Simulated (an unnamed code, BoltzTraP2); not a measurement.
# Band extrema and thermoelectric coefficients of LaN

Wanted: the gap, valleys, effective masses and constant-relaxation-time transport of LaN.

Program: the unnamed code. Level of theory: DFT LDA, scalar-relativistic, plane waves, PAW. Results are calculated unless marked as measured.

**1. Set-up**

The structure is tetragonal, space group P4/nmm (No. 129). Conventional cell: a = 4.458 Å, b = 4.458 Å, c = 3.756 Å, α = 90.00°, β = 90.00°, γ = 90.00°. Nearest to La lie 4 N at 2.44 Å. Nearest to N lie 4 La at 2.44 Å. Farther neighbours and most contacts between anions are not listed.

Coordinates:

```cif
data_structure
_symmetry_space_group_name_H-M 'P4/nmm:1'
_symmetry_Int_Tables_number 129
_cell_length_a 4.4585
_cell_length_b 4.4585
_cell_length_c 3.7561
_cell_angle_alpha 90.000
_cell_angle_beta 90.000
_cell_angle_gamma 90.000
_cell_volume 74.66
loop_
_atom_site_label
_atom_site_type_symbol
_atom_site_symmetry_multiplicity
_atom_site_Wyckoff_symbol
_atom_site_fract_x
_atom_site_fract_y
_atom_site_fract_z
_atom_site_occupancy
La1 La 2 c 0.50000 0.00000 0.26149 1
N1 N 2 a 0.50000 0.50000 0.00000 1
```

**2. A first look on a coarse mesh**

A coarse mesh with broad smearing shows cheaply whether there is a gap and how far the cell is from rest. The later settings follow from it.

input.yaml reads:

```yaml
crystal:
  lattice:
    - [4.458485, 0.0, 0.0]
    - [0.0, 4.458485, 0.0]
    - [0.0, 0.0, 3.756109]
  atoms:
    - { symbol: La, position: [0.5, 0.0, 0.26149] }
    - { symbol: La, position: [0.0, 0.5, 0.73851] }
    - { symbol: "N", position: [0.5, 0.5, 0.0] }
    - { symbol: "N", position: [0.0, 0.0, 0.0] }
kpoints:
  mp_grid: { grid: [4, 4, 6] }
hamiltonian:
  xc: lda
scf:
  occupations: { method: gaussian, width: 0.1 }
output:
  forces: true
  stress: true
  eigenvalues: true
```

Launch:

```sh
$ dft run input.yaml --threads 2 --pin off --max-ram 5120MiB --backend cpu --events-out ev --progress --plain --runs-dir out
```

Numbers of over 12 decimals in the logs are rounded to 6 here.

Log:

```text
Engine: dft, aarch64-unknown-linux-gnu
Pseudopotentials: kind: paw
Pseudopotential: La, paw, valence charge 11, recommended cutoff 420 eV (normal), La.paw
Pseudopotential: N, paw, valence charge 5, recommended cutoff 420 eV (normal), N.paw
Functional definition: SPW92
  exchange = slater_x
  correlation = pw_c
Crystal: 4 atoms, lattice volume = 74.664 Å³
Basis set: ecut = 420 eV, 1469 PW (Γ)
Bands: 20, of which v1, the nominal top of the filled ones, is band 16 counted from 1 (15 counted from 0)
Symmetry: 16 space group operations
Space group: P4/nmm (ITA 129), of the structure as read, at distance tolerance 4.2e-5 Å
k-points: 24 of 96
Non-local potential: La, projectors of the file, l = 0: 3, l = 1: 2, l = 2: 2, l = 3: 3
Non-local potential: N, projectors of the file, l = 0: 2, l = 1: 2, l = 2: 1
PAW form: soft (Blöchl's): semilocal exchange-correlation on the pseudo side does not see the compensation charge
PAW frozen core: La, regenerated for the run's functional, and the local potential with it (the file was generated under x = pbe(κ = 0.804, μ = 0.219515), c = pbe(β = 0.066725))
PAW frozen core: N, regenerated for the run's functional, and the local potential with it (the file was generated under x = pbe(κ = 0.804, μ = 0.219515), c = pbe(β = 0.066725))
PAW one-centre angular grid: La, 590 points (default); XC on 64 Gauss nodes
PAW one-centre angular grid: N, 110 points (default); XC on 64 Gauss nodes
Initial density: superposition of atomic densities (neutral atoms: chi_scale 0, normalization atom), corrected by the library's trained network
Initial wavefunctions: pseudopotential atomic-orbital guess
Functional: x = slater, c = lda
SCF iter   1: F=—  HF=-12905.159633 eV  |F-HF|=—  |Δ(HF+E_count)|=         —  Δρ=1.08e-2  dr2=9.93e-2  ethr=1.77e-3  ⟨swp⟩=5.5  Hψ=2264  notcnv=0
preconditioner: auto → Resta (q_TF=auto, 2.369 Å⁻¹)  ε∞=5.0  [insulator: Δε(μ)=1.511 eV  Ē_g=11.385 eV  σ=0.100 eV  W_gap=1.00  n_scr=18 (ndim 8)  ℏωp=22.7 eV  f_vac=0.000  D(μ)=0.00/eV (n_scr^D=0)  ε∞_Penn≈5.0]
SCF iter   2: F=—  HF=-12905.143413 eV  |F-HF|=—  |Δ(HF+E_count)|=   1.62e-2  Δρ=5.50e-3  dr2=1.83e-2  ethr=3.10e-4  ⟨swp⟩=3.1  Hψ=1050  notcnv=0
SCF iter   3: F=—  HF=-12905.140021 eV  |F-HF|=—  |Δ(HF+E_count)|=   3.39e-3  Δρ=2.31e-3  dr2=2.52e-3  ethr=5.73e-5  ⟨swp⟩=2.0  Hψ=665  notcnv=0
SCF iter   4: F=—  HF=-12905.139521 eV  |F-HF|=—  |Δ(HF+E_count)|=   5.01e-4  Δρ=3.61e-4  dr2=1.21e-4  ethr=7.89e-6  ⟨swp⟩=2.4  Hψ=840  notcnv=0
SCF iter   5: F=—  HF=-12905.139499 eV  |F-HF|=—  |Δ(HF+E_count)|=   2.23e-5  Δρ=6.73e-5  dr2=4.73e-6  ethr=3.77e-7  ⟨swp⟩=2.4  Hψ=711  notcnv=0
SCF iter   6: F=—  HF=-12905.139500 eV  |F-HF|=—  |Δ(HF+E_count)|=   1.20e-6  Δρ=8.75e-6  dr2=4.72e-8  ethr=3.13e-10  ⟨swp⟩=6.0  Hψ=2723  notcnv=0
SCF iter   7: F=-12905.139500 eV  HF=-12905.139500 eV  |F-HF|=3.09e-10  |Δ(HF+E_count)|=   9.63e-9  Δρ=1.39e-6  dr2=1.04e-9  ethr=1.47e-10  ⟨swp⟩=2.9  Hψ=1566  notcnv=0
SCF 1 converged in 7 iterations: F = -12905.139500 eV  dr2 = 1.04e-9
  greatest PAW one-centre occupation: 0.973 electrons in one spin orbital (limit 2), on the La atom at site 1 (counted from 0), in its partial waves of l = 0
SCF converged after 7 iterations
Free energy (F): -12905.139500 eV
Harris-Foulkes:  -12905.139500 eV  (|F-HF|=3.09e-10)
Internal energy: -12905.139500 eV  (E = F + TS)
E sigma→0 (E₀):  -12905.139500 eV
Fermi energy:    12.268858 eV
--- Per-component energies (eV) ---
  E_band       = -1.734839
  E_kinetic    = 643.219434
  E_local      = -913.116213  (includes V_loc(G=0)·N_el)
  E_nonlocal   = 294.871167
  E_hartree    = 298.015342
  E_xc         = -396.751384
  E_vxc        = -448.275073  (∫ρ·V_xc dr)
  E_paw        = -10724.370723  (= ΣΔE_a)
  E_vpaw       = -174.464893  (= ΣTr[D̂ρ^β])
  E_aug_tail   = 0.000170  (compensation charges beyond the density's cutoff)
  E_ewald      = -2107.812814
  E_core_change = 0.805521  (= ΣΔE_core)
  E_smearing   = -0.000000  (= −TS)
  E_closure    = -0.000000  (closes the sum)
  Σ components = -12905.139500   (vs F -12905.139500, Δ=0.00e0)
--- Forces (eV/Å), atoms counted from 1 ---
  atom   1  La    -0.00000000     0.00000000    -0.23264661
  atom   2  La     0.00000000     0.00000000     0.23264661
  atom   3  N      0.00000000     0.00000000     0.00000000
  atom   4  N     -0.00000000     0.00000000    -0.00000000
  max |Σ_I F_I| component: 1.39e-16 eV/Å
--- Stress (GPa, compression-positive) ---
       -7.430191       0.000000       0.000000
        0.000000      -7.430191       0.000000
        0.000000       0.000000      -5.292138
  P = ⅓ Tr σ = -6.7175 GPa (-67.175 kbar)
--- Band table (eV; the first three rows and the last of 24) ---
  k-point 0: bands = [... 12 lower, 10.2747, 10.3373, 11.1806, 11.1806, 13.0784, 13.1023, 13.9448, 14.6950]
  k-point 1: bands = [... 12 lower, 10.0010, 10.0010, 10.9657, 10.9657, 13.2406, 13.4199, 14.4075, 14.7417]
  k-point 2: bands = [... 12 lower, 9.6220, 9.6220, 10.4399, 10.4399, 13.6613, 14.2000, 14.5650, 14.8938]
  k-point 23: bands = [... 12 lower, 10.2181, 10.2181, 10.2559, 10.2559, 14.1995, 14.1995, 14.2104, 14.2104]
```

Run time: 1.5 s. Hardware: 2 threads of Arm Neoverse V2, shared host; peak memory 0.33 GiB.

In the SCF lines HF is the Harris–Foulkes energy and dr2 the Hartree energy of the density residual, in eV; the loop may stop once dr2 is under the threshold and the program's other checks hold. Hψ counts applications of the Hamiltonian.

A gap read on the k-mesh alone can miss the band edges.

This step gave:

| Quantity | Value |
| --- | --- |
| free energy | -12905.1395 eV |
| pressure | -6.718 GPa |
| energy per atom | -3226.2849 eV |
| volume per atom | 18.67 Å³ |
| VBM k | 0.25, 0.25, 0 |
| CBM k | 0, 0, 0 |
| gap on the ground-state mesh | 1.627 eV |
| direct gap on the ground-state mesh | 1.898 eV |

Force by atom:

```
atom  x (eV/Å)  y (eV/Å)  z (eV/Å)   size
 La1     0.000     0.000    -0.233  0.233
 La2     0.000     0.000     0.233  0.233
  N3     0.000     0.000     0.000  0.000
  N4     0.000     0.000     0.000  0.000
```

The cell starts stretched (-6.7 GPa), and the mesh shows a gap of 1.63 eV.

**3. Relaxation**

Gaps and masses hang on the geometry, which is therefore relaxed at this level first.

input.yaml, the sections that differ from step 2:

```yaml
kpoints:
  mp_grid: { grid: [6, 6, 8] }
scf:
  occupations: { method: gaussian, width: 0.02 }
output:
  forces: true
  stress: true
  eigenvalues: true
  write_density: true
  write_potential: true
  elf: true
  volumetric_format: npy
relax:
  adjacent_minimum: "off"
  f_tol: 0.005
  max_steps: 80
  cell: { stress_tol: 0.05 }
# crystal, hamiltonian: as in step 2
```

Log:

```text
[...]
Crystal: 4 atoms, lattice volume = 74.664 Å³
Basis set: ecut = 420 eV, 1469 PW (Γ)
Bands: 20, of which v1, the nominal top of the filled ones, is band 16 counted from 1 (15 counted from 0)
Symmetry: 16 space group operations
[...]
k-points: 50 of 288
[...]
SCF iter   1: F=—  HF=-12905.152984 eV  |F-HF|=—  |Δ(HF+E_count)|=         —  Δρ=1.06e-2  dr2=9.56e-2  ethr=1.77e-3  ⟨swp⟩=6.2  Hψ=5042  notcnv=0
[...]
SCF iter   7: F=-12905.133525 eV  HF=-12905.133525 eV  |F-HF|=2.55e-10  |Δ(HF+E_count)|=   8.75e-9  Δρ=1.41e-6  dr2=1.05e-9  ethr=1.37e-10  ⟨swp⟩=6.0  Hψ=6136  notcnv=0
SCF 1 converged in 7 iterations: F = -12905.133525 eV  dr2 = 1.05e-9
[...]
relax step   1: F+E_penalty+E_count = -12905.13352495 eV  Δ(F+E_penalty+E_count) = +0.000e0 eV  max|allowed force component| = 2.445e-1 eV/Å  Δτ_max = 0.0000 Å  P = -6.660 GPa  Ω = 74.664 Å³  (7 SCF iters, dr2 threshold 1.00e-7 eV, accepted)
Crystal: 4 atoms, lattice volume = 65.333 Å³
Basis set: ecut = 420 eV, 1259 PW (Γ)
[...]
iter 1 solved again at ethr=2.64e-4 eV; its pass at ethr=3.10e-3 eV (dr2=8.45e-2 eV) is discarded
[...]
SCF iter   6: F=-12905.223232 eV  HF=-12905.223232 eV  |F-HF|=2.37e-8  |Δ(HF+E_count)|=   1.37e-7  Δρ=1.25e-5  dr2=8.15e-8  ethr=1.25e-9  ⟨swp⟩=11.6  Hψ=9666  notcnv=0
the search or the solves at the SCF's close seem to have found levels that the self-consistency loop had missed (the run counts 1). By its estimate they hold under 1e-12 electrons; where the run keeps them, the occupations were computed again with them
SCF 2 converged in 6 iterations: F = -12905.223232 eV  dr2 = 8.15e-8
[...]
relax step   2: F+E_penalty+E_count = -12905.22323192 eV  Δ(F+E_penalty+E_count) = -8.971e-2 eV  max|allowed force component| = 6.599e-1 eV/Å  Δτ_max = 0.0611 Å  P = +6.483 GPa  Ω = 65.333 Å³  energy of the carried Pulay correction = +1.969e-2 eV  (6 SCF iters, dr2 threshold 4.00e-7 eV, accepted)
Crystal: 4 atoms, lattice volume = 67.454 Å³
Basis set: ecut = 420 eV, 1307 PW (Γ)
[...]
SCF iter   6: F=-12905.281427 eV  HF=-12905.281427 eV  |F-HF|=2.62e-10  |Δ(HF+E_count)|=   4.24e-8  Δρ=5.50e-6  dr2=1.85e-8  ethr=1.25e-9  ⟨swp⟩=11.6  Hψ=8602  notcnv=0
SCF 3 converged in 6 iterations: F = -12905.281427 eV  dr2 = 1.85e-8
relax step   3: F+E_penalty+E_count = -12905.28142694 eV  Δ(F+E_penalty+E_count) = -5.820e-2 eV  max|allowed force component| = 1.966e-1 eV/Å  Δτ_max = 0.0374 Å  P = -0.672 GPa  Ω = 67.454 Å³  energy of the carried Pulay correction = +1.499e-2 eV  (6 SCF iters, dr2 threshold 4.00e-7 eV, accepted)
[...]
relax step   4: F+E_penalty+E_count = -12905.28154390 eV  Δ(F+E_penalty+E_count) = -1.170e-4 eV  max|allowed force component| = 1.028e-1 eV/Å  Δτ_max = 0.0218 Å  P = -0.184 GPa  Ω = 67.611 Å³  energy of the carried Pulay correction = +1.464e-2 eV  (5 SCF iters, dr2 threshold 4.00e-7 eV, accepted)
[...]
relax step   5: F+E_penalty+E_count = -12905.28473688 eV  Δ(F+E_penalty+E_count) = -3.193e-3 eV  max|allowed force component| = 2.092e-3 eV/Å  Δτ_max = 0.0080 Å  P = -0.033 GPa  Ω = 67.434 Å³  energy of the carried Pulay correction = +1.503e-2 eV  (5 SCF iters, dr2 threshold 4.00e-7 eV, accepted)
[...]
relax step   6: F+E_penalty+E_count = -12905.27548062 eV  Δ(F+E_penalty+E_count) = +9.256e-3 eV  max|allowed force component| = 2.001e-3 eV/Å  Δτ_max = 0.0000 Å  P = -0.251 GPa  Ω = 67.434 Å³  stress off target by 2.70e-1 GPa  SCF on the basis re-selected at this cell (its energy is not comparable with the rows above)  (6 SCF iters)
[...]
relax step   7: F+E_penalty+E_count = -12905.27624677 eV  Δ(F+E_penalty+E_count) = -7.661e-4 eV  max|allowed force component| = 1.633e-4 eV/Å  Δτ_max = 0.0041 Å  P = -0.019 GPa  Ω = 67.186 Å³  energy of the carried Pulay correction = +5.407e-4 eV  (5 SCF iters, dr2 threshold 1.82e-7 eV, accepted)
[...]
SCF iter   5: F=-12905.275806 eV  HF=-12905.275806 eV  |F-HF|=9.09e-12  |Δ(HF+E_count)|=  1.82e-12  Δρ=1.00e-7  dr2=8.04e-12  ethr=1.00e-12  ⟨swp⟩=6.5  Hψ=4773  notcnv=0
SCF 8 converged in 5 iterations: F = -12905.275806 eV  dr2 = 8.04e-12
relax step   8: F+E_penalty+E_count = -12905.27580596 eV  Δ(F+E_penalty+E_count) = +4.408e-4 eV  max|allowed force component| = 1.427e-4 eV/Å  Δτ_max = 0.0000 Å  P = -0.026 GPa  Ω = 67.186 Å³  stress off target by 3.55e-2 GPa  SCF on the basis re-selected at this cell (its energy is not comparable with the rows above)  (5 SCF iters)
[...]
SCF converged after 5 iterations
Free energy (F): -12905.275806 eV
[...]
Internal energy: -12905.275806 eV  (E = F + TS)
E sigma→0 (E₀):  -12905.275806 eV
Fermi energy:    13.700563 eV
[...]
--- Forces (eV/Å), atoms counted from 1 ---
  atom   1  La     0.00000000     0.00000000    -0.00014266
  atom   2  La    -0.00000000    -0.00000000     0.00014266
  atom   3  N     -0.00000000     0.00000000     0.00000000
  atom   4  N      0.00000000    -0.00000000    -0.00000000
  max |Σ_I F_I| component: 1.11e-16 eV/Å
--- Stress (GPa, compression-positive) ---
       -0.021096      -0.000000      -0.000000
       -0.000000      -0.021096       0.000000
       -0.000000       0.000000      -0.035492
  P = ⅓ Tr σ = -0.0259 GPa (-0.259 kbar)
--- Band table (eV; the first three rows and the last of 50) ---
  k-point 0: bands = [... 12 lower, 11.8634, 11.9160, 12.8371, 12.8371, 14.3015, 15.4534, 15.4970, 16.0555]
  k-point 1: bands = [... 12 lower, 11.5900, 11.5900, 12.7032, 12.7032, 14.4074, 15.5189, 15.8876, 16.0718]
  k-point 2: bands = [... 12 lower, 11.1056, 11.1056, 12.2643, 12.2643, 14.7028, 15.6340, 16.4244, 16.4431]
  k-point 49: bands = [... 12 lower, 11.8140, 11.8140, 11.9183, 11.9183, 15.8999, 15.8999, 16.0284, 16.0284]
--- Relaxed structure (6 steps of the walk, 6 accepted, 2 SCFs on fresh bases) ---
  F+E_penalty+E_count = -12905.27580596 eV   max|allowed force component| = 1.427e-4 eV/Å   (the final SCF, on the basis selected at the relaxed cell)
  cell:  # Å, volume = 67.1862 Å³
    - [4.351629, 0, 0]
    - [0, 4.351629, 0]
    - [0, 0, 3.547939]
  atoms:
    - { symbol: La, position: [0.5, 0, 0.285119] }
    - { symbol: La, position: [0, 0.5, 0.714881] }
    - { symbol: N, position: [0.5, 0.5, -3.4638041840175766e-19] }
    - { symbol: N, position: [0, 0, -3.4638041840175694e-19] }
```

Elapsed: 25 s, on 2 threads; peak memory 0.38 GiB; 48 s of CPU time.

Relaxation path:

```
step  energy less that of the first step (eV)  largest force component (eV/Å)  pressure (GPa)  volume (Å³)
   1                                   0.0000                          0.2445           -6.66        74.66
   2                                  -0.0897                          0.6599            6.48        65.33
   3                                  -0.1479                          0.1966           -0.67        67.45
   4                                  -0.1480                          0.1028           -0.18        67.61
   5                                  -0.1512                          0.0021           -0.03        67.43
  6*                                  -0.1420                          0.0020           -0.25        67.43
   7                                  -0.1427                          0.0002           -0.02        67.19
  8*                                  -0.1423                          0.0001           -0.03        67.19
```

Relaxation steps marked * repeat the geometry before them on a plane-wave basis chosen anew for their cell, so energy and pressure can jump there.

Forces are held to the 16 operations that the run works with; a distortion that breaks them can't arise in this run.

```
conventional cell, symmetrised  before  after   change
                         a (Å)   4.458  4.352   -2.4 %
                         b (Å)   4.458  4.352   -2.4 %
                         c (Å)   3.756  3.548   -5.5 %
              volume (Å³/atom)   18.67  16.80  -10.0 %
```

The atoms that moved most (Å, as changes of fractional coordinates times the final cell):

```
atom     dx     dy      dz  length
 La1  0.000  0.000   0.084   0.084
 La2  0.000  0.000  -0.084   0.084
```

Final coordinates:

```xyz
4
Lattice="4.3516 0.0000 0.0000 0.0000 4.3516 0.0000 0.0000 0.0000 3.5479" Properties=species:S:1:pos:R:3 pbc="T T T"
La    2.1758    0.0000    1.0116
La    0.0000    2.1758    2.5364
N     2.1758    2.1758    0.0000
N     0.0000    0.0000    0.0000
```

Numbers from this step:

| Property | Result |
| --- | --- |
| free energy | -12905.2758 eV |
| pressure | -0.02589 GPa |
| energy per atom | -3226.3190 eV |
| volume per atom | 16.80 Å³ |
| VBM k | 0.1667, 0.1667, 0 |
| gap on the ground-state mesh | 1.202 eV |
| direct gap on the ground-state mesh | 1.464 eV |

Valence density in the ac plane at fractional y = 0.000, with atoms of La and N within 0.2 Å of it. It is the smooth field of the valence electrons, not physical close to the nuclei.

Ten even steps from '0' (0.1 e/Å³) to '9' (3.5 e/Å³), each cell a mean:
```
86200000000147
43100000000023
10000000000001
00000000000000
00000112100000
00001344321000
00002444431000
00012443442000
22112444431112
75211344421136
98310122210159
```
Columns run along a (4.4 Å), rows up along c (3.5 Å). Atoms in or near the plane, at fractional coordinates: La at (0.50, 0.29), N at (0.00, 0.00).

ELF in the ac plane at fractional y = 0.000, with atoms of La and N within 0.2 Å of it. It is the smooth field of the valence electrons, not physical close to the nuclei.

Ten even steps from '0' (0.03) to '9' (0.83), each cell a mean:
```
48972133214897
99972000014899
88741000002588
54311233311134
11014788862011
00038998996100
32149942698212
75249710397236
98538843696379
68845999984598
16953699843794
```
Columns run along a (4.4 Å), rows up along c (3.5 Å). Atoms in or near the plane, at fractional coordinates: La at (0.50, 0.29), N at (0.00, 0.00).

Electrostatic potential energy in the ac plane at fractional y = 0.000, with atoms of La and N within 0.2 Å of it. With pseudopotentials it is smooth inside the atoms' cores, unlike the true potential.

Ten even steps from '_' (-36 eV) to '@' (17 eV), each cell a mean:
```
__::##@@@@%%%%%%%%@@@@@@++..
==**@@@@@@@@@@@@@@@@@@@@%%**
@@@@@@@@@@@@@@@@@@@@@@@@@@@@
@@@@@@@@@@%%%%%%%%%%@@@@@@@@
@@@@@@@@%%##++++**##%%@@@@@@
@@@@@@%%**--......==##%%@@@@
@@@@@@##==....--..::**%%@@@@
@@@@@@##--__==##::..++%%@@@@
##%%@@%%==..::--....**%%@@%%
..--%%%%**--......==##%%**::
____**@@%%**++==++##%%@@==__
```
Columns run along a (4.4 Å; values clipped at the 3rd and 97th percentile), rows up along c (3.5 Å). Atoms in or near the plane, at fractional coordinates: La at (0.50, 0.29), N at (0.00, 0.00).

**4. Relaxing the structure**

This relaxation starts from the cell in which the run before ended, with a plane-wave basis chosen for that cell.

input.yaml, the sections that differ from step 3:

```yaml
crystal:
  lattice:
    - [4.351629472, 0.0, 0.0]
    - [0.0, 4.351629472, 0.0]
    - [0.0, 0.0, 3.5479390356]
  atoms:
    - { symbol: La, position: [0.5, 0.0, 0.2851189124] }
    - { symbol: La, position: [0.0, 0.5, 0.7148810876] }
    - { symbol: "N", position: [0.5, 0.5, 0.0] }
    - { symbol: "N", position: [0.0, 0.0, 0.0] }
# kpoints, hamiltonian, scf, output, relax: as in step 3
```

Log:

```text
[...]
Crystal: 4 atoms, lattice volume = 67.186 Å³
Basis set: ecut = 420 eV, 1291 PW (Γ)
Bands: 20, of which v1, the nominal top of the filled ones, is band 16 counted from 1 (15 counted from 0)
Symmetry: 16 space group operations
[...]
k-points: 50 of 288
[...]
--- Relaxed structure (1 steps of the walk, 1 accepted, 1 SCFs on fresh bases) ---
[...]
cell:  # Å, volume = 67.1862 Å³
    - [4.351629472, 0.0, 0.0]
    - [0.0, 4.351629472, 0.0]
    - [0.0, 0.0, 3.5479390356]
  atoms:
    - { symbol: La, position: [0.5, 0.0, 0.2851189124] }
    - { symbol: La, position: [0.0, 0.5, 0.7148810876] }
    - { symbol: N, position: [0.5, 0.5, 0.0] }
    - { symbol: N, position: [0.0, 0.0, 0.0] }
[key lines of the parts left out:]
SCF converged after 5 iterations
Free energy (F): -12905.275806 eV
Fermi energy:    13.700563 eV
P = ⅓ Tr σ = -0.0259 GPa (-0.259 kbar)
```

Wall time 5 s (2 threads); peak memory 0.37 GiB; 9.7 s of CPU time.

Little changed from the start: no atom moved by 0.005 Å and no cell edge by 0.1 %.

This step gave:

```yaml
pressure: -0.02591 GPa
```

[end of part 1 of 4]

[Launcher and loader lines and one remark on files are left out of these logs.]

[Logs are printed without paths, hosts, clocks, repeated set-up lines and the standing remarks that a program may print on its own settings, such as how far it seeks lower states.]

[Hosts, paths, dates, database ids (printed as entryN), source tags and the programs' standing remarks are cut or masked in the printed files.]
